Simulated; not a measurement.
## SnO2 (P4_2/mnm): Ta_Sn, q = +1

Aim: the structure, spin and electronic states of Ta_Sn in SnO2 (P4_2/mnm) with charge +1. The model is a cell of 72 host atoms with 1 Sn taken out and 1 Ta put in.

Program: an electronic-structure code. Level of theory: plane-wave PAW DFT, r2SCAN; relaxation and single points of a defect supercell at fixed charge in a uniform background. Results are calculated unless marked as measured.

## (1) The starting structure

The cell holds 72 atoms: 23 Sn, 48 O and 1 Ta. Cell: a = 9.516 Å, b = 9.516 Å, c = 9.602 Å, α = 90.0°, β = 90.0°, γ = 90.0°. It derives from SnO2 (space group P4_2/mnm). Nearest the centre at fractional (0.500, 0.500, 0.667): Ta68 at 0.00 Å, O71 at 2.06 Å, O18 at 2.06 Å, O28 at 2.07 Å, O45 at 2.07 Å, O34 at 2.07 Å, O51 at 2.07 Å, Sn62 at 3.20 Å. The cell carries charge +1.

Known beforehand: the electronic dielectric constant, (4.60, 4.60, 4.91), and the static one, (13.48, 13.48, 10.42), from a response run on this crystal (DFPT, PBEsol) at that run's own cell.

The cell's shortest repeat is 9.5 Å.

## (2) Relaxation, r2SCAN

Each atom starts 0.05 Å or so off its site in a random direction: a symmetric start keeps its symmetry, and would miss off-centre moves and Jahn–Teller distortions. Forces are taken at one point at (¼, ¼, ¼). The cell holds 1 electron fewer than the neutral one, with a uniform background that keeps it neutral on the whole.

Contents of qp1.relax/input.yaml:

```yaml
crystal:
  lattice:
    - [9.51550307, 0.0, 0.0]
    - [0.0, 9.51550307, 0.0]
    - [0.0, 0.0, 9.60204439]
  atoms:
    - { symbol: Sn, position: [0.25, 0.25, 0.16666667] }
    - { symbol: Sn, position: [0.0, 0.0, 0.0] }
    - { symbol: O, position: [0.09702862, 0.40297138, 0.16666667] }
    - { symbol: O, position: [0.40297138, 0.09702862, 0.16666667] }
    - { symbol: O, position: [0.15297138, 0.15297138, 0.0] }
    - { symbol: O, position: [0.34702862, 0.34702862, 0.0] }
    - { symbol: Sn, position: [0.25, 0.25, 0.5] }
    - { symbol: Sn, position: [0.0, 0.0, 0.33333333] }
    - { symbol: O, position: [0.09702862, 0.40297138, 0.5] }
    - { symbol: O, position: [0.40297138, 0.09702862, 0.5] }
    - { symbol: O, position: [0.15297138, 0.15297138, 0.33333333] }
    - { symbol: O, position: [0.34702862, 0.34702862, 0.33333333] }
    - { symbol: Sn, position: [0.25, 0.25, 0.83333333] }
    - { symbol: Sn, position: [0.0, 0.0, 0.66666667] }
    - { symbol: O, position: [0.09702862, 0.40297138, 0.83333333] }
    - { symbol: O, position: [0.40297138, 0.09702862, 0.83333333] }
    - { symbol: O, position: [0.15297138, 0.15297138, 0.66666667] }
    - { symbol: O, position: [0.34702862, 0.34702862, 0.66666667] }
    - { symbol: Sn, position: [0.25, 0.75, 0.16666667] }
    - { symbol: Sn, position: [0.0, 0.5, 0.0] }
    - { symbol: O, position: [0.09702862, 0.90297138, 0.16666667] }
    - { symbol: O, position: [0.40297138, 0.59702862, 0.16666667] }
    - { symbol: O, position: [0.15297138, 0.65297138, 0.0] }
    - { symbol: O, position: [0.34702862, 0.84702862, 0.0] }
    - { symbol: Sn, position: [0.25, 0.75, 0.5] }
    - { symbol: Sn, position: [0.0, 0.5, 0.33333333] }
    - { symbol: O, position: [0.09702862, 0.90297138, 0.5] }
    - { symbol: O, position: [0.40297138, 0.59702862, 0.5] }
    - { symbol: O, position: [0.15297138, 0.65297138, 0.33333333] }
    - { symbol: O, position: [0.34702862, 0.84702862, 0.33333333] }
    - { symbol: Sn, position: [0.25, 0.75, 0.83333333] }
    - { symbol: Sn, position: [0.0, 0.5, 0.66666667] }
    - { symbol: O, position: [0.09702862, 0.90297138, 0.83333333] }
    - { symbol: O, position: [0.40297138, 0.59702862, 0.83333333] }
    - { symbol: O, position: [0.15297138, 0.65297138, 0.66666667] }
    - { symbol: O, position: [0.34702862, 0.84702862, 0.66666667] }
    - { symbol: Sn, position: [0.75, 0.25, 0.16666667] }
    - { symbol: Sn, position: [0.5, 0.0, 0.0] }
    - { symbol: O, position: [0.59702862, 0.40297138, 0.16666667] }
    - { symbol: O, position: [0.90297138, 0.09702862, 0.16666667] }
    - { symbol: O, position: [0.65297138, 0.15297138, 0.0] }
    - { symbol: O, position: [0.84702862, 0.34702862, 0.0] }
    - { symbol: Sn, position: [0.75, 0.25, 0.5] }
    - { symbol: Sn, position: [0.5, 0.0, 0.33333333] }
    - { symbol: O, position: [0.59702862, 0.40297138, 0.5] }
    - { symbol: O, position: [0.90297138, 0.09702862, 0.5] }
    - { symbol: O, position: [0.65297138, 0.15297138, 0.33333333] }
    - { symbol: O, position: [0.84702862, 0.34702862, 0.33333333] }
    - { symbol: Sn, position: [0.75, 0.25, 0.83333333] }
    - { symbol: Sn, position: [0.5, 0.0, 0.66666667] }
    - { symbol: O, position: [0.59702862, 0.40297138, 0.83333333] }
    - { symbol: O, position: [0.90297138, 0.09702862, 0.83333333] }
    - { symbol: O, position: [0.65297138, 0.15297138, 0.66666667] }
    - { symbol: O, position: [0.84702862, 0.34702862, 0.66666667] }
    - { symbol: Sn, position: [0.75, 0.75, 0.16666667] }
    - { symbol: Sn, position: [0.5, 0.5, 0.0] }
    - { symbol: O, position: [0.59702862, 0.90297138, 0.16666667] }
    - { symbol: O, position: [0.90297138, 0.59702862, 0.16666667] }
    - { symbol: O, position: [0.65297138, 0.65297138, 0.0] }
    - { symbol: O, position: [0.84702862, 0.84702862, 0.0] }
    - { symbol: Sn, position: [0.75, 0.75, 0.5] }
    - { symbol: Sn, position: [0.5, 0.5, 0.33333333] }
    - { symbol: O, position: [0.59702862, 0.90297138, 0.5] }
    - { symbol: O, position: [0.90297138, 0.59702862, 0.5] }
    - { symbol: O, position: [0.65297138, 0.65297138, 0.33333333] }
    - { symbol: O, position: [0.84702862, 0.84702862, 0.33333333] }
    - { symbol: Sn, position: [0.75, 0.75, 0.83333333] }
    - { symbol: Ta, position: [0.5, 0.5, 0.66666667] }
    - { symbol: O, position: [0.59702862, 0.90297138, 0.83333333] }
    - { symbol: O, position: [0.90297138, 0.59702862, 0.83333333] }
    - { symbol: O, position: [0.65297138, 0.65297138, 0.66666667] }
    - { symbol: O, position: [0.84702862, 0.84702862, 0.66666667] }
  host:
    repeats: [2, 2, 3]
    atoms:
      - { symbol: Sn, position: [0.5, 0.5, 0.5] }
      - { symbol: Sn, position: [0.0, 0.0, 0.0] }
      - { symbol: O, position: [0.19405723, 0.80594277, 0.5] }
      - { symbol: O, position: [0.80594277, 0.19405723, 0.5] }
      - { symbol: O, position: [0.30594277, 0.30594277, 0.0] }
      - { symbol: O, position: [0.69405723, 0.69405723, 0.0] }
total_charge: 1
basis:
  ecutwfc: 500
  xc_grid: 2
hamiltonian:
  xc: r2scan
  pseudopotentials: { kind: paw, paw: { folder: soft_1 } }
kpoints:
  mp_grid: { grid: [1, 1, 1], shift: [0.25, 0.25, 0.25] }
scf:
  occupations: { method: fixed }
  max_iter: 100
output:
  forces: true
  charged_corrections:
    epsilon: [4.6, 4.6, 4.91]
    static_epsilon: [13.48, 13.48, 10.42]
    defect_position: [0.5, 0.5, 0.666667]
relax:
  f_tol: 0.02
  max_steps: 80
  random_displacement: { amplitude: 0.05, seed: 4765 }
checkpoint:
  write: "../qp1.relax.run"
  compress: false
  write_wavefunctions: true
  write_every: 100000
```

Started as:

```bash
$ dft run input.yaml --threads 4 --pin off --max-ram 15073MiB --backend cpu --events-out ev --progress --plain --runs-dir out
```

Numbers of over 12 decimals in the logs are rounded to 6 here.

Log:

```text
[... repeated set-up lines and file paths are left out, and long positions are rounded to six places ...]
Engine: dft, aarch64-unknown-linux-gnu
Pseudopotentials: kind: paw
Pseudopotential: Sn, paw, valence charge 14, recommended cutoff 500 eV (meta_gga), soft_1/Sn.paw
Pseudopotential: O, paw, valence charge 6, recommended cutoff 500 eV (meta_gga), soft_1/O.paw
Pseudopotential: Ta, paw, valence charge 13, recommended cutoff 500 eV (meta_gga), soft_1/Ta.paw
Functional definition: r2SCAN
  parameter k0 = 0.174
  parameter k1 = 0.065
  parameter a1 = 4.9479
  exchange = r2scan_x(k0 = k0, k1 = k1, a1 = a1)
  correlation = r2scan_c
Crystal: 72 atoms, lattice volume = 869.415 Å³
Basis set: ecut = 500 eV, 22119 PW (Γ), exchange–correlation on 144×144×144 points (8 copies of the dense FFT grid, shifted against one another)
Bands: 383, of which v1, the nominal top of the filled ones, is band 311 counted from 1 (310 counted from 0)
Symmetry: 1 space group operations
k-points: 1
Non-local potential: Sn, projectors of the file, l = 0: 2, l = 1: 2, l = 2: 2, l = 3: 1
Non-local potential: O, projectors of the file, l = 0: 2, l = 1: 2, l = 2: 1
Non-local potential: Ta, projectors of the file, l = 0: 3, l = 1: 2, l = 2: 2, l = 3: 1
PAW form: soft (Blöchl's): semilocal exchange-correlation on the pseudo side does not see the compensation charge
PAW frozen core: Sn, regenerated for the run's functional (the file was generated under x = pbe(κ = 0.804, μ = 0.219515), c = pbe(β = 0.066725))
PAW frozen core: O, regenerated for the run's functional (the file was generated under x = pbe(κ = 0.804, μ = 0.219515), c = pbe(β = 0.066725))
PAW frozen core: Ta, regenerated for the run's functional (the file was generated under x = pbe(κ = 0.804, μ = 0.219515), c = pbe(β = 0.066725))
PAW one-centre angular grid: Sn, 590 points (default); XC on 160 Gauss nodes
PAW one-centre angular grid: O, 302 points (default); XC on 160 Gauss nodes
PAW one-centre angular grid: Ta, 590 points (default); XC on 160 Gauss nodes
Initial density: superposition of atomic densities (chi_scale 0.1, normalization cell, long waves kept (reshape's long-wave potential 0.17 eV rms))
Initial wavefunctions: pseudopotential atomic-orbital guess
Functional: x = r2scan, c = r2scan; τ floored in thin density (d = 2e-4 eV/Å³)
SCF iter   1: F=—  HF=-176154.071187 eV  |F-HF|=—  |Δ(HF+E_count)|=         —  Δρ=8.54e-2  dr2=5.12e1  dr2_τ=6.35e0  ethr=3.10e-3  ⟨swp⟩=4.0  Hψ=1220  notcnv=0  defer=70
preconditioner: auto → Resta (q_TF=auto, 2.580 Å⁻¹)  ε∞=3.3  [insulator: Δε(μ)=3.118 eV  Ē_g=20.667 eV  n_scr=250 (ndim 8)  ℏωp=31.2 eV  f_vac=0.000  ε∞_Penn≈3.3]
SCF iter   2: F=—  HF=-176148.341033 eV  |F-HF|=—  |Δ(HF+E_count)|=    5.73e0  Δρ=4.15e-2  dr2=8.17e0  dr2_τ=9.19e-1  ethr=3.10e-3  ⟨swp⟩=2.0  Hψ=611  notcnv=0  defer=68
SCF iter   3: F=—  HF=-176149.837373 eV  |F-HF|=—  |Δ(HF+E_count)|=    1.50e0  Δρ=1.45e-2  dr2=1.52e0  dr2_τ=1.31e-1  ethr=1.31e-3  ⟨swp⟩=2.0  Hψ=439  notcnv=0  defer=70
SCF iter   4: F=—  HF=-176149.929150 eV  |F-HF|=—  |Δ(HF+E_count)|=   9.18e-2  Δρ=3.93e-3  dr2=9.56e-2  dr2_τ=2.10e-2  ethr=2.45e-4  ⟨swp⟩=3.0  Hψ=510  notcnv=0  defer=70
SCF iter   5: F=—  HF=-176149.939499 eV  |F-HF|=—  |Δ(HF+E_count)|=   1.03e-2  Δρ=1.58e-3  dr2=1.51e-2  dr2_τ=2.73e-3  ethr=1.54e-5  ⟨swp⟩=3.0  Hψ=510  notcnv=0  defer=70
SCF iter   6: F=—  HF=-176149.940064 eV  |F-HF|=—  |Δ(HF+E_count)|=   5.65e-4  Δρ=4.42e-4  dr2=9.75e-4  dr2_τ=1.06e-4  ethr=2.43e-6  ⟨swp⟩=2.0  Hψ=509  notcnv=0  defer=70
SCF iter   7: F=—  HF=-176149.941801 eV  |F-HF|=—  |Δ(HF+E_count)|=   1.74e-3  Δρ=1.50e-4  dr2=1.58e-4  dr2_τ=2.02e-5  ethr=1.57e-7  ⟨swp⟩=2.0  Hψ=574  notcnv=0  defer=70
SCF iter   8: F=-176149.941775 eV  HF=-176149.941776 eV  |F-HF|=1.20e-6  |Δ(HF+E_count)|=   2.47e-5  Δρ=3.83e-5  dr2=8.78e-6  dr2_τ=1.25e-6  ethr=1.61e-9  ⟨swp⟩=3.0  Hψ=1452  notcnv=0
SCF 1 converged in 8 iterations: F = -176149.941775 eV  dr2 = 8.78e-6
  greatest PAW one-centre occupation: 1.000 electrons in one spin orbital (limit 2), on the Ta atom at site 67 (counted from 0), in its partial waves of l = 0
relax step   1: F+E_penalty+E_count = -176149.94177502 eV  Δ(F+E_penalty+E_count) = +0.000e0 eV  max|allowed force component| = 2.932e0 eV/Å  Δτ_max = 0.0000 Å  (8 SCF iters, dr2 threshold 1.00e-5 eV, accepted)
[... the SCF cycles and remarks between the steps are left out from here to the last step ...]
relax step   2: F+E_penalty+E_count = -176151.93528218 eV  Δ(F+E_penalty+E_count) = -1.994e0 eV  max|allowed force component| = 7.308e-1 eV/Å  Δτ_max = 0.1068 Å  (6 SCF iters, dr2 threshold 1.00e-4 eV, accepted)
relax step   3: F+E_penalty+E_count = -176152.26774572 eV  Δ(F+E_penalty+E_count) = -3.325e-1 eV  max|allowed force component| = 1.310e-1 eV/Å  Δτ_max = 0.0565 Å  (6 SCF iters, dr2 threshold 3.34e-5 eV, accepted)
relax step   4: F+E_penalty+E_count = -176152.27085730 eV  Δ(F+E_penalty+E_count) = -3.112e-3 eV  max|allowed force component| = 8.024e-2 eV/Å  Δτ_max = 0.0153 Å  (6 SCF iters, dr2 threshold 1.07e-6 eV, accepted)
relax step   5: F+E_penalty+E_count = -176152.27164349 eV  Δ(F+E_penalty+E_count) = -7.862e-4 eV  max|allowed force component| = 8.665e-3 eV/Å  Δτ_max = 0.0034 Å  (5 SCF iters, dr2 threshold 4.02e-7 eV, accepted)
iter 1 solved again at ethr=3.37e-11 eV; its pass at ethr=3.10e-3 eV (dr2=2.10e-7 eV) is discarded
SCF iter   1: F=—  HF=-176152.271643 eV  |F-HF|=—  |Δ(HF+E_count)|=         —  Δρ=5.01e-6  dr2=2.09e-7  dr2_τ=1.78e-8  ethr=3.37e-11  ⟨swp⟩=1.0  Hψ=957  notcnv=0  defer=64
SCF iter   2: F=-176152.271644 eV  HF=-176152.271643 eV  |F-HF|=2.49e-8  |Δ(HF+E_count)|=   2.70e-8  Δρ=2.83e-6  dr2=7.08e-8  dr2_τ=4.19e-9  ethr=1.61e-11  ⟨swp⟩=3.0  Hψ=1151  notcnv=0
SCF 6 converged in 2 iterations: F = -176152.271644 eV  dr2 = 7.08e-8
relax step   6: F+E_penalty+E_count = -176152.27164352 eV  Δ(F+E_penalty+E_count) = -3.667e-8 eV  max|allowed force component| = 8.613e-3 eV/Å  Δτ_max = 0.0000 Å  (2 SCF iters, accepted)
NSCF: frozen V_eff on 1 k-points
the band table was solved once a step of the walk had ended and its energy, with any forces and stress, was formed, with the checks that follow a solve (1657 applications of the Hamiltonian). They found nothing against the state; [...]
iter 1 solved again at ethr=1.14e-11 eV; its pass at ethr=3.10e-3 eV (dr2=7.08e-8 eV) is discarded
SCF iter   1: F=—  HF=-176152.271643 eV  |F-HF|=—  |Δ(HF+E_count)|=         —  Δρ=2.83e-6  dr2=7.08e-8  dr2_τ=4.20e-9  ethr=1.14e-11  ⟨swp⟩=1.0  Hψ=1065  notcnv=0
SCF iter   2: F=-176152.271644 eV  HF=-176152.271644 eV  |F-HF|=1.23e-8  |Δ(HF+E_count)|=   2.01e-8  Δρ=1.84e-6  dr2=3.01e-8  dr2_τ=1.40e-9  ethr=1.14e-11  ⟨swp⟩=3.0  Hψ=968  notcnv=0
SCF 7 converged in 2 iterations: F = -176152.271644 eV  dr2 = 3.01e-8
NSCF: frozen V_eff on 1 k-points
the band table was solved once a step of the walk had ended and its energy, with any forces and stress, was formed, with the checks that follow a solve (1204 applications of the Hamiltonian). They found nothing against the state; [...]
SCF converged after 2 iterations
Free energy (F): -176152.271644 eV
Harris-Foulkes:  -176152.271644 eV  (|F-HF|=1.23e-8)
Internal energy: -176152.271644 eV  (E = F + TS)
E sigma→0 (E₀):  -176152.271644 eV
Fermi energy:    8.798100 eV
--- Per-component energies (eV) ---
  E_band       = -2076.722163
  E_kinetic    = 12452.431825
  E_local      = -38070.748440  (includes V_loc(G=0)·N_el)
  E_nonlocal   = 5816.651101
  E_hartree    = 17232.375283
  E_xc         = -6333.020146
  E_vxc        = -7068.036494  (∫ρ·V_xc dr)
  E_paw        = -117453.498145  (= ΣΔE_a)
  E_vpaw       = -10111.738035  (= ΣTr[D̂ρ^β])
  E_aug_tail   = 0.014717  (compensation charges beyond the density's cutoff)
  E_vtau       = 439.951681  (kinetic-family band-sum trace: ∫τ·v_τ [+ j·A + Jᵃ·Aᵃ] dr)
  E_ewald      = -49811.100513
  E_core_change = 14.622676  (= ΣΔE_core)
  E_smearing   = -0.000000  (= −TS)
  E_closure    = -0.000000  (closes the sum)
  E_deformation_potential = 17.712734  (in the stress; not in F)
  Σ components = -176152.271644   (vs F -176152.271644, Δ=0.00e0)
--- Forces (eV/Å), atoms counted from 1 ---
  atom   1  Sn     0.00621919     0.00555777    -0.00006766
  atom   2  Sn    -0.00029091     0.00019207    -0.00010435
  [... 15 atoms left out ...]
  atom  18  O     -0.00624471    -0.00616283     0.00006838
  [... 9 atoms left out ...]
  atom  28  O     -0.00132204     0.00162560    -0.00099793
  [... 5 atoms left out ...]
  atom  34  O     -0.00143805     0.00077832     0.00064759
  [... 10 atoms left out ...]
  atom  45  O      0.00136050    -0.00046027    -0.00061362
  [... 5 atoms left out ...]
  atom  51  O      0.00026979    -0.00058756    -0.00033132
  [... 1 atom left out ...]
  atom  53  O     -0.00008181     0.00078682     0.00024146
  [... 2 atoms left out ...]
  atom  56  Sn    -0.00009426    -0.00002190     0.00409781
  [... 5 atoms left out ...]
  atom  62  Sn     0.00012699     0.00014050    -0.00332267
  [... 5 atoms left out ...]
  atom  68  Ta     0.00083362    -0.00135064     0.00021236
  [... 2 atoms left out ...]
  atom  71  O      0.00604233     0.00608495     0.00008745
  [... 1 atom left out ...]
  max |Σ_I F_I| component: 3.48e-4 eV/Å
--- Charged-cell corrections in eV (Makov–Payne, q = +1.000 e, ε = [13.480, 13.480, 10.420]) ---
  F (periodic)     = -176152.271644  (uncorrected; the corrections below are reported, never added to it)
  E_corr1          = +0.171879  (monopole, q²α_M/2ε̄L, of the cell on which ε is isotropic)
  F Makov-Payne    = -176152.099764  (F + E_corr1; no measured alignment; for a localised charge, not one spread in a band: unchecked)
  no potential alignment in this run, which stands beside a crystal: run the host's input off dft write-host-input, and read the two finished runs by dft place-levels (neither reads a slab, a wire or a sheet, whose cell leaves a vacuum)
--- Band table (eV) ---
  k-point 0: bands = ["-60.8601", "-26.7525", "-26.7033", "-26.5999", [... 375 left out ...] "20.6909", "20.7562", "20.8999", "20.9048"]
--- Relaxed structure (6 steps of the walk, 6 accepted, 0 SCFs on fresh bases) ---
  F+E_penalty+E_count = -176152.27164352 eV   max|allowed force component| = 8.613e-3 eV/Å
  atoms:
    - { symbol: Sn, position: [0.250517, 0.250468, 0.166244] }
    - { symbol: Sn, position: [-0.000110, -0.000164, 6.693249457360253e-5] }
    [... 15 atoms left out ...]
    - { symbol: O, position: [0.350850, 0.350815, 0.666165] }
    [... 9 atoms left out ...]
    - { symbol: O, position: [0.404655, 0.595271, 0.507289] }
    [... 5 atoms left out ...]
    - { symbol: O, position: [0.404454, 0.595075, 0.825155] }
    [... 10 atoms left out ...]
    - { symbol: O, position: [0.595303, 0.404581, 0.507291] }
    [... 5 atoms left out ...]
    - { symbol: O, position: [0.595109, 0.404383, 0.825158] }
    [... 1 atom left out ...]
    - { symbol: O, position: [0.653442, 0.152315, 0.666213] }
    [... 2 atoms left out ...]
    - { symbol: Sn, position: [0.499891, 0.499825, 0.000366] }
    [... 5 atoms left out ...]
    - { symbol: Sn, position: [0.499882, 0.499818, 0.332073] }
    [... 5 atoms left out ...]
    - { symbol: Ta, position: [0.499869, 0.499844, 0.666222] }
    [... 2 atoms left out ...]
    - { symbol: O, position: [0.648912, 0.648844, 0.666275] }
    [... 1 atom left out ...]
```

The job ended after 2.5 min (4 threads of Arm Neoverse V2, shared host; peak memory 2.8 GiB; 9.7 min of CPU time).

Relaxation path:

```
step  energy less that of the first step (eV)  largest force component (eV/Å)
   1                                   0.0000                          2.9322
   2                                  -1.9935                          0.7308
   3                                  -2.3260                          0.1310
   4                                  -2.3291                          0.0802
   5                                  -2.3299                          0.0087
   6                                  -2.3299                          0.0086
```

The atoms that moved most (Å, from the sites as typed, ahead of the random displacement, the mean shift of all atoms taken out):

```
atom      dx      dy      dz  length
 O45  -0.015   0.017   0.074   0.078
 O28   0.017  -0.015   0.074   0.078
 O34   0.015  -0.017  -0.074   0.078
 O51  -0.017   0.015  -0.074   0.078
 O18   0.038   0.038  -0.001   0.053
 O71  -0.037  -0.038   0.001   0.053
 O59  -0.013  -0.013  -0.016   0.024
 O12   0.013   0.013   0.016   0.024
```

The largest force component ends at 0.0086 eV/Å, within the tolerance of 0.02 eV/Å. The energy fell by 2.33 eV, counted from the randomly displaced start.

Neighbours of Ta68 at the end:

```
atom  distance (Å)
 O28         1.994
 O34         1.994
 O45         1.994
 O51         1.994
 O71         2.005
 O18         2.005
Sn56         3.208
Sn62         3.209
```

[end of part 1 of 2]

[Logs are printed without paths, hosts, clocks, repeated set-up lines and the standing remarks that a program may print on its own settings, such as how far it seeks lower states.]

[Hosts, paths, dates, database ids (printed as entryN), source tags and the programs' standing remarks are cut or masked in the printed files.]

[A defect's name tells the site on which it was built; relaxed atoms can leave that site.]

[For some hosts the program warned that the k-mesh of the response run may be too coarse for force constants and the static dielectric constant; such warnings are not shown here.]
